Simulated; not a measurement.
# LiVP2O7: paramagnetic NMR shifts

Wanted: contact shifts and dipolar anisotropies of 7Li, 31P and 17O in paramagnetic LiVP2O7 at 340 K.

Program: an electronic-structure code. Level of theory: DFT, PBEsol+U, plane-wave PAW, default files (PAW set soft_2), collinear spin, scalar-relativistic. Results are calculated unless marked as measured.

## 1. The structure

The cell holds 22 atoms: 2 V, 4 P, 14 O and 2 Li. Its edges and angles: a = 6.352 Å, b = 6.476 Å, c = 6.861 Å, α = 85.6°, β = 67.0°, γ = 82.0°.

The cell is a computed entry of the Materials Project; it need not be the form that is stable at ambient conditions. The atoms were relaxed beforehand at this level of theory at fixed cell, with all moments parallel.

## 2. All moments parallel

With all V moments parallel, the spin density at each nucleus is that of the fully magnetised paramagnet. A Hubbard U holds the open shell closer to the ion than the plain functional does, which changes how much spin reaches the ligands.

File input.yaml:

```yaml
crystal:
  lattice:
    - [6.35227, 0.0, 0.0]
    - [0.902477, 6.413116, 0.0]
    - [2.679301, 0.155829, 6.314826]
  atoms:
    - { symbol: V, position: [0.0926120926, 0.6437957898, 0.7863615034], spin: 2.0 }
    - { symbol: V, position: [0.9073879074, 0.3562042102, 0.2136384966], spin: 2.0 }
    - { symbol: P, position: [0.7864824218, 0.8707316013, 0.2290874387] }
    - { symbol: P, position: [0.6573219496, 0.6126681905, 0.6393481557] }
    - { symbol: P, position: [0.3426780504, 0.3873318095, 0.3606518443] }
    - { symbol: P, position: [0.2135175782, 0.1292683987, 0.7709125613] }
    - { symbol: O, position: [0.6104006743, 0.9527787966, 0.1387738904] }
    - { symbol: O, position: [0.0613740493, 0.9698798826, 0.7595690297] }
    - { symbol: O, position: [0.6483911363, 0.7929403145, 0.4664276439] }
    - { symbol: O, position: [0.7847304934, 0.6903356551, 0.7630509876] }
    - { symbol: O, position: [0.9439074942, 0.6711435365, 0.1110831188] }
    - { symbol: O, position: [0.407062206, 0.597090383, 0.7808964781] }
    - { symbol: O, position: [0.2191931983, 0.587288549, 0.480084072] }
    - { symbol: O, position: [0.7808068017, 0.412711451, 0.519915928] }
    - { symbol: O, position: [0.592937794, 0.402909617, 0.2191035219] }
    - { symbol: O, position: [0.0560925058, 0.3288564635, 0.8889168812] }
    - { symbol: O, position: [0.2152695066, 0.3096643449, 0.2369490124] }
    - { symbol: O, position: [0.3516088637, 0.2070596855, 0.5335723561] }
    - { symbol: O, position: [0.9386259507, 0.0301201174, 0.2404309703] }
    - { symbol: O, position: [0.3895993257, 0.0472212034, 0.8612261096] }
    - { symbol: Li, position: [0.2944747636, 1.0037123419, 0.1646888791] }
    - { symbol: Li, position: [0.7055252364, -0.0037123419, 0.8353111209] }
magnetization:
  spin_polarized: true
kpoints:
  mp_grid: { grid: [4, 4, 4] }
scf:
  lower_state_search: "off"
  occupations: { method: fermi_dirac, width: 0.02 }
hamiltonian:
  xc: pbesol
  hubbard: [{ species: V, l: d, u_eff: 3.25 }]
output:
  efg:
    contact_densities: true
    quadrupole_moments_barn: { V: -0.052, O: -0.02558, Li: -0.0401 }
  forces: false
  write_density: true
  write_potential: true
  elf: true
  volumetric_format: npy
```

Started as:

```bash
> dft run input.yaml --threads 8 --pin off --max-ram 16384MiB --backend cpu --events-out ev --progress --plain --runs-dir out
```

Numbers of over 12 decimals in the logs are rounded to 6 here.

Output:

```text
[a pick of lines, long numbers rounded; other set-up, energy and force rows are left out]
Functional definition: PBEsol
Crystal: 22 atoms, lattice volume = 257.252 Å³
Basis set: ecut = 420 eV, 5047 PW (Γ)
Symmetry: 2 space group operations
Magnetic group: BNS 2.4 (UNI 4), of the structure as read, at distance tolerance 6.4e-5 Å
k-points: 36 of 64
Functional: x = pbesol(κ = 0.804, μ = 0.123457), c = pbesol(β = 0.046)
SCF iter   1: F=—  HF=-17012.187021 eV  |F-HF|=—  |Δ(HF+E_count)|=         —  Δρ=1.01e-1 (↑1.01e-1 ↓5.84e-2)  dr2=1.03e2  dr2_m=2.23e0  M=4.062 μB ∫|m|=7.151 μB  β_m=1.00  ethr=3.10e-3  ⟨swp⟩=7.0  Hψ=29836  notcnv=0  defer=286
preconditioner: auto → Kerker (q_TF=auto, 2.453 Å⁻¹)  [metal: Δε(μ)=0.007 eV  Ē_g=14.324 eV  σ=0.020 eV  W_gap=0.08  n_scr=66 (ndim 8)  ℏωp=24.9 eV  f_vac=0.052  D(μ)=8.97/eV (n_scr^D=68)]
SCF iter   2: F=—  HF=-17002.313602 eV  |F-HF|=—  |Δ(HF+E_count)|=    9.87e0  Δρ=4.40e-2 (↑4.40e-2 ↓3.48e-2)  dr2=1.68e1  dr2_m=6.71e-1  M=4.000 μB ∫|m|=5.355 μB  β_m=0.30  ethr=3.10e-3  ⟨swp⟩=3.5  Hψ=13857  notcnv=0  defer=1211
preconditioner: auto → Resta (q_TF=auto, 2.453 Å⁻¹)  ε∞=3.8  [insulator: Δε(μ)=0.112 eV  Ē_g=14.908 eV  σ=0.020 eV  W_gap=0.88  n_scr=66 (ndim 8)  ℏωp=24.9 eV  f_vac=0.053  D(μ)=1.42/eV (n_scr^D=4)  ε∞_Penn≈3.8]
SCF iter   3: F=—  HF=-16999.908966 eV  |F-HF|=—  |Δ(HF+E_count)|=    2.40e0  Δρ=2.63e-2 (↑2.63e-2 ↓2.15e-2)  dr2=5.86e0  dr2_m=3.99e-1  M=4.000 μB ∫|m|=5.279 μB  β_m=0.30  ethr=3.10e-3  ⟨swp⟩=2.5  Hψ=10720  notcnv=0  defer=1228
SCF iter   4: F=—  HF=-16999.327270 eV  |F-HF|=—  |Δ(HF+E_count)|=   5.82e-1  Δρ=1.71e-2 (↑1.71e-2 ↓1.54e-2)  dr2=1.19e0  dr2_m=2.98e-1  M=4.000 μB ∫|m|=5.008 μB  β_m=0.30  ethr=3.10e-3  ⟨swp⟩=3.2  Hψ=10461  notcnv=0  defer=1285
SCF iter   5: F=—  HF=-16999.559497 eV  |F-HF|=—  |Δ(HF+E_count)|=   2.32e-1  Δρ=1.33e-2 (↑1.33e-2 ↓7.40e-3)  dr2=2.36e-1  dr2_m=2.28e-1  M=4.000 μB ∫|m|=4.747 μB  β_m=0.30  ethr=8.73e-4  ⟨swp⟩=4.1  Hψ=11209  notcnv=0  defer=1279
SCF iter   6: F=—  HF=-16999.820716 eV  |F-HF|=—  |Δ(HF+E_count)|=   2.61e-1  Δρ=9.14e-3 (↑9.14e-3 ↓6.28e-3)  dr2=1.03e-1  dr2_m=1.27e-1  M=4.000 μB ∫|m|=4.666 μB  β_m=0.30  ethr=1.73e-4  ⟨swp⟩=3.4  Hψ=9791  notcnv=0  defer=1250
SCF iter   7: F=—  HF=-16999.956852 eV  |F-HF|=—  |Δ(HF+E_count)|=   1.36e-1  Δρ=5.62e-3 (↑5.00e-3 ↓5.62e-3)  dr2=6.77e-3  dr2_m=6.47e-2  M=4.000 μB ∫|m|=4.623 μB  β_m=0.30  ethr=7.56e-5  ⟨swp⟩=3.8  Hψ=11209  notcnv=0  defer=1250
SCF iter   8: F=—  HF=-17000.034853 eV  |F-HF|=—  |Δ(HF+E_count)|=   7.80e-2  Δρ=4.29e-3 (↑4.13e-3 ↓4.29e-3)  dr2=1.46e-3  dr2_m=4.14e-2  M=4.000 μB ∫|m|=4.559 μB  β_m=0.30  ethr=4.98e-6  ⟨swp⟩=3.4  Hψ=11083  notcnv=0  defer=1250
SCF iter   9: F=—  HF=-17000.078196 eV  |F-HF|=—  |Δ(HF+E_count)|=   4.33e-2  Δρ=3.46e-3 (↑3.46e-3 ↓3.16e-3)  dr2=9.22e-4  dr2_m=2.58e-2  M=4.000 μB ∫|m|=4.511 μB  β_m=0.30  ethr=1.08e-6  ⟨swp⟩=2.9  Hψ=10922  notcnv=0  defer=1250
SCF iter  10: F=—  HF=-17000.101898 eV  |F-HF|=—  |Δ(HF+E_count)|=   2.37e-2  Δρ=2.77e-3 (↑2.77e-3 ↓2.42e-3)  dr2=1.08e-3  dr2_m=1.58e-2  M=4.000 μB ∫|m|=4.475 μB  β_m=0.65  ethr=6.78e-7  ⟨swp⟩=2.7  Hψ=10678  notcnv=0  defer=1250
[...]
SCF iter  17: F=—  HF=-17000.133358 eV  |F-HF|=—  |Δ(HF+E_count)|=   8.94e-5  Δρ=4.86e-5 (↑4.86e-5 ↓2.62e-5)  dr2=6.70e-6  dr2_m=1.09e-6  M=4.000 μB ∫|m|=4.340 μB  β_m=0.34  ethr=3.95e-9  ⟨swp⟩=2.6  Hψ=11409  notcnv=0  defer=1249
SCF iter  18: F=—  HF=-17000.133388 eV  |F-HF|=—  |Δ(HF+E_count)|=   2.98e-5  Δρ=3.04e-5 (↑3.04e-5 ↓9.22e-6)  dr2=9.04e-7  dr2_m=6.57e-7  M=4.000 μB ∫|m|=4.340 μB  β_m=0.97  ethr=3.95e-9  ⟨swp⟩=2.1  Hψ=10478  notcnv=0  defer=1249
SCF iter  19: F=—  HF=-17000.133414 eV  |F-HF|=—  |Δ(HF+E_count)|=   2.54e-5  Δρ=1.80e-5 (↑1.80e-5 ↓9.36e-6)  dr2=6.94e-7  dr2_m=1.75e-7  M=4.000 μB ∫|m|=4.339 μB  β_m=0.98  ethr=6.65e-10  ⟨swp⟩=3.5  Hψ=14765  notcnv=0  defer=1249
SCF iter  20: F=—  HF=-17000.133415 eV  |F-HF|=—  |Δ(HF+E_count)|=   1.78e-6  Δρ=1.67e-5 (↑1.67e-5 ↓9.52e-6)  dr2=7.94e-7  dr2_m=1.19e-7  M=4.000 μB ∫|m|=4.339 μB  β_m=0.99  ethr=5.10e-10  ⟨swp⟩=2.1  Hψ=10202  notcnv=0  defer=1249
SCF iter  21: F=—  HF=-17000.133417 eV  |F-HF|=—  |Δ(HF+E_count)|=   1.56e-6  Δρ=1.43e-5 (↑1.43e-5 ↓7.18e-6)  dr2=4.65e-7  dr2_m=1.03e-7  M=4.000 μB ∫|m|=4.339 μB  β_m=1.00  ethr=5.10e-10  ⟨swp⟩=2.0  Hψ=10302  notcnv=0  defer=1249
SCF iter  22: F=—  HF=-17000.133418 eV  |F-HF|=—  |Δ(HF+E_count)|=   1.36e-6  Δρ=1.25e-5 (↑1.25e-5 ↓4.09e-6)  dr2=3.06e-7  dr2_m=7.60e-8  M=4.000 μB ∫|m|=4.339 μB  β_m=1.00  ethr=3.42e-10  ⟨swp⟩=2.2  Hψ=10374  notcnv=0  defer=1249
SCF iter  23: F=—  HF=-17000.133421 eV  |F-HF|=—  |Δ(HF+E_count)|=   2.72e-6  Δρ=9.97e-6 (↑9.97e-6 ↓3.94e-6)  dr2=2.41e-7  dr2_m=4.73e-8  M=4.000 μB ∫|m|=4.339 μB  β_m=1.00  ethr=2.25e-10  ⟨swp⟩=2.5  Hψ=10715  notcnv=0  defer=1249
SCF iter  24: F=—  HF=-17000.133424 eV  |F-HF|=—  |Δ(HF+E_count)|=   2.50e-6  Δρ=5.76e-6 (↑5.76e-6 ↓1.87e-6)  dr2=4.25e-8  dr2_m=1.83e-8  M=4.000 μB ∫|m|=4.339 μB  β_m=1.00  ethr=7.35e-11  ⟨swp⟩=14.4  Hψ=40356  notcnv=0
SCF iter  25: F=—  HF=-17000.133425 eV  |F-HF|=—  |Δ(HF+E_count)|=   1.04e-6  Δρ=4.55e-6 (↑4.55e-6 ↓3.88e-6)  dr2=1.23e-7  dr2_m=2.94e-9  M=4.000 μB ∫|m|=4.339 μB  β_m=0.90  ethr=3.12e-11  ⟨swp⟩=4.9  Hψ=21888  notcnv=0
[...]
atom   4  P  V_zz =    +5.649106   η = 0.1401   by run symmetry: allowed
            electrostatic potential = -1488.353266 V   contact ρ = 15949.375566 e/Å³   contact ρ_s (e/Å³): all electrons +0.155674, valence +0.152881
  atom   5  P  V_zz =    +5.649106   η = 0.1401   by run symmetry: allowed
            electrostatic potential = -1488.353266 V   contact ρ = 15949.375566 e/Å³   contact ρ_s (e/Å³): all electrons +0.155674, valence +0.152881
  atom   6  P  V_zz =    +5.156722   η = 0.7710   by run symmetry: allowed
            electrostatic potential = -1488.399458 V   contact ρ = 15949.855002 e/Å³   contact ρ_s (e/Å³): all electrons +0.245799, valence +0.240397
  atom   7  O  V_zz =    +8.483236   η = 0.2499   by run symmetry: allowed   C_q = -5.2471 MHz
            electrostatic potential = -620.417217 V   contact ρ = 2142.508743 e/Å³   contact ρ_s (e/Å³): all electrons +0.012045, valence +0.012552
  atom   8  O  V_zz =    +9.332263   η = 0.3084   by run symmetry: allowed   C_q = -5.7722 MHz
            electrostatic potential = -619.738901 V   contact ρ = 2142.298401 e/Å³   contact ρ_s (e/Å³): all electrons -0.073363, valence -0.067343
  atom   9  O  V_zz =   +13.965647   η = 0.2837   by run symmetry: allowed   C_q = -8.6381 MHz
            electrostatic potential = -618.630408 V   contact ρ = 2140.872123 e/Å³   contact ρ_s (e/Å³): all electrons +0.041893, valence +0.040847
  atom  10  O  V_zz =    +9.888988   η = 0.2039   by run symmetry: allowed   C_q = -6.1166 MHz
            electrostatic potential = -619.727834 V   contact ρ = 2141.903964 e/Å³   contact ρ_s (e/Å³): all electrons -0.124150, valence -0.139245
  atom  11  O  V_zz =    +8.943690   η = 0.7175   by run symmetry: allowed   C_q = -5.5319 MHz
            electrostatic potential = -619.123414 V   contact ρ = 2142.054802 e/Å³   contact ρ_s (e/Å³): all electrons -0.096504, valence -0.128425
  atom  12  O  V_zz =   +10.039625   η = 0.2745   by run symmetry: allowed   C_q = -6.2097 MHz
            electrostatic potential = -619.918499 V   contact ρ = 2142.166779 e/Å³   contact ρ_s (e/Å³): all electrons -0.156092, valence -0.165040
  atom  13  O  V_zz =    +9.245834   η = 0.3035   by run symmetry: allowed   C_q = -5.7187 MHz
            electrostatic potential = -619.816419 V   contact ρ = 2142.761146 e/Å³   contact ρ_s (e/Å³): all electrons -0.078781, valence -0.095563
  atom  14  O  V_zz =    +9.245834   η = 0.3035   by run symmetry: allowed   C_q = -5.7187 MHz
            electrostatic potential = -619.816419 V   contact ρ = 2142.761146 e/Å³   contact ρ_s (e/Å³): all electrons -0.078781, valence -0.095563
  atom  15  O  V_zz =   +10.039625   η = 0.2745   by run symmetry: allowed   C_q = -6.2097 MHz
            electrostatic potential = -619.918499 V   contact ρ = 2142.166779 e/Å³   contact ρ_s (e/Å³): all electrons -0.156092, valence -0.165040
  atom  16  O  V_zz =    +8.943690   η = 0.7175   by run symmetry: allowed   C_q = -5.5319 MHz
            electrostatic potential = -619.123414 V   contact ρ = 2142.054802 e/Å³   contact ρ_s (e/Å³): all electrons -0.096504, valence -0.128425
  atom  17  O  V_zz =    +9.888988   η = 0.2039   by run symmetry: allowed   C_q = -6.1166 MHz
            electrostatic potential = -619.727834 V   contact ρ = 2141.903964 e/Å³   contact ρ_s (e/Å³): all electrons -0.124150, valence -0.139245
  atom  18  O  V_zz =   +13.965647   η = 0.2837   by run symmetry: allowed   C_q = -8.6381 MHz
            electrostatic potential = -618.630408 V   contact ρ = 2140.872123 e/Å³   contact ρ_s (e/Å³): all electrons +0.041893, valence +0.040847
  atom  19  O  V_zz =    +9.332263   η = 0.3084   by run symmetry: allowed   C_q = -5.7722 MHz
            electrostatic potential = -619.738901 V   contact ρ = 2142.298401 e/Å³   contact ρ_s (e/Å³): all electrons -0.073363, valence -0.067343
  atom  20  O  V_zz =    +8.483236   η = 0.2499   by run symmetry: allowed   C_q = -5.2471 MHz
            electrostatic potential = -620.417217 V   contact ρ = 2142.508743 e/Å³   contact ρ_s (e/Å³): all electrons +0.012045, valence +0.012552
  atom  21  Li V_zz =    -0.120808   η = 0.8708   by run symmetry: allowed   C_q = +0.1171 MHz
            electrostatic potential = -168.338498 V   contact ρ = 92.946824 e/Å³   contact ρ_s (e/Å³): all electrons +0.004558, valence +0.004463
  atom  22  Li V_zz =    -0.120808   η = 0.8708   by run symmetry: allowed   C_q = +0.1171 MHz
            electrostatic potential = -168.338498 V   contact ρ = 92.946824 e/Å³   contact ρ_s (e/Å³): all electrons +0.004558, valence +0.004463
--- Band table (eV; the first three rows and the last of 72) ---
  k-point 0 ↑: bands = ["-59.8553", "-59.8522", "-37.8123", "-37.7963", "-33.9378", "-33.9140", "-33.8943", "-33.8919", "-33.5177", "-33.5038", "-17.0562", "-16.7867", "-15.6401", "-15.5946", "-14.5356", "-14.2568", "-13.7798", "-13.7472", "-13.6484", "-13.5619", "-13.5167", "-13.5098", "-13.3611", "-13.3452", "-5.8123", "-5.7892", "-3.9575", "-2.9198", "-2.6638", "-2.5274", "-1.7089", "-1.6219", "-1.4232", "-1.2972" [...]
  k-point 1 ↑: bands = ["-59.8553", "-59.8522", "-37.8123", "-37.7963", "-33.9377", "-33.9141", "-33.8943", "-33.8919", "-33.5177", "-33.5038", "-17.0234", "-16.8004", "-15.7137", "-15.5965", "-14.4550", "-14.2691", "-13.7998", "-13.7230", "-13.6595", "-13.5706", "-13.5183", "-13.4935", "-13.3734", "-13.3342", "-5.8976", "-5.7907", "-3.7899", "-3.0636", "-2.7384", "-2.3800", "-1.6888", "-1.6459", "-1.4371", "-1.2807" [...]
  k-point 2 ↑: bands = ["-59.8553", "-59.8522", "-37.8123", "-37.7963", "-33.9376", "-33.9141", "-33.8944", "-33.8918", "-33.5177", "-33.5038", "-16.9829", "-16.8209", "-15.7804", "-15.6009", "-14.3305", "-14.3296", "-13.8086", "-13.7294", "-13.6482", "-13.5785", "-13.5178", "-13.4844", "-13.3807", "-13.3278", "-5.9722", "-5.7969", "-3.4806", "-3.3639", "-2.7366", "-2.3070", "-1.6559", "-1.6271", "-1.4862", "-1.2392" [...]
  k-point 35 ↓: bands = ["-57.9464", "-57.9431", "-37.8114", "-37.7954", "-32.3330", "-32.3106", "-32.2686", "-32.2670", "-31.1006", "-31.0833", "-16.9151", "-16.8545", "-15.6741", "-15.6026", "-14.3567", "-14.3110", "-13.9801", "-13.7762", "-13.6517", "-13.6183", "-13.5473", "-13.4359", "-13.3724", "-13.2803", "-5.8302", "-5.7495", "-3.3433", "-2.6467", "-2.2284", "-2.2097", "-1.9693", "-1.4098", "-1.4056", "-1.1638 [...]
Occupation matrices written to <dir>
[key lines of the parts left out:]
SCF converged after 26 iterations
Magnetization: 4.0000 μB (70.0000 up, 66.0000 down)
Free energy (F): -17000.133425 eV
Fermi energy:    5.812707 eV
```

Wall time 49 s (8 threads of Arm Neoverse V1, shared host); peak memory 2.3 GiB.

The cell holds 4.00 μB on 2 V, so S = 1.00. The contact field is B = (2μ₀/3) μB ρ_s, 7.769 T for 1 e/Å³, and A_iso = γB/(2πS) sums over all ions. The valence part leaves out the polarisation of the shells that the files keep in the core (H has none; for Li and Na most or all inner electrons count as valence):

```csv
site,atom,atoms in cell,links to V,field (T),valence part (T),A_iso (MHz)
Li,21,2,1 V through links of 93 to 98° (2),0.0354,0.0347,0.586
P(1),3,2,3 V through links of 125 to 132° (3),1.91,1.87,32.9
P(2),4,2,3 V through links of 131° (1) and 140 to 143° (2),1.21,1.19,20.9
O(1),7,2,no V within 3.2 Å,0.0936,0.0975,-0.540
O(2),8,2,bonded to 1 V at 2.09 Å,-0.570,-0.523,3.29
O(3),9,2,no V within 3.2 Å,0.325,0.317,-1.88
O(4),10,2,bonded to 1 V at 2.00 Å,-0.965,-1.08,5.57
O(5),11,2,bonded to 2 V at 2.06 to 2.12 Å,-0.750,-0.998,4.33
O(6),12,2,bonded to 1 V at 1.96 Å,-1.21,-1.28,7.00
O(7),13,2,bonded to 1 V at 1.98 Å,-0.612,-0.742,3.53
```

Spin density in the ab plane at fractional z = 0.214, with atoms of V and P and O within 0.2 Å of it.

Ten even steps from '_' (0.0 e/Å³) to '@' (2.2 e/Å³), each cell a mean:
```
____________________________________
____________________________________
____________________________________
____________________________________
____________________________________
____________________________________
____________________________________
____________________________________
____________________________________
____________________________..::....
..__________________________..==##++
______________________________==@@**
..__________________________..--++++
__________________________________..
____________________________________
____________________________________
____________________________________
____________________________________
```
Columns run along a (6.4 Å), rows up along b (6.5 Å). Atoms in or near the plane, at fractional coordinates: V at (0.91, 0.36), P at (0.79, 0.87), O at (0.59, 0.40), O at (0.22, 0.31), O at (0.94, 0.03).

(Continued in part 2 of 2.)

[Logs are printed without paths, hosts, clocks, repeated set-up lines and the standing remarks that a program may print on its own settings, such as how far it seeks lower states.]

[Hosts, paths, dates, database ids (printed as entryN), source tags and the programs' standing remarks are cut or masked in the printed files.]
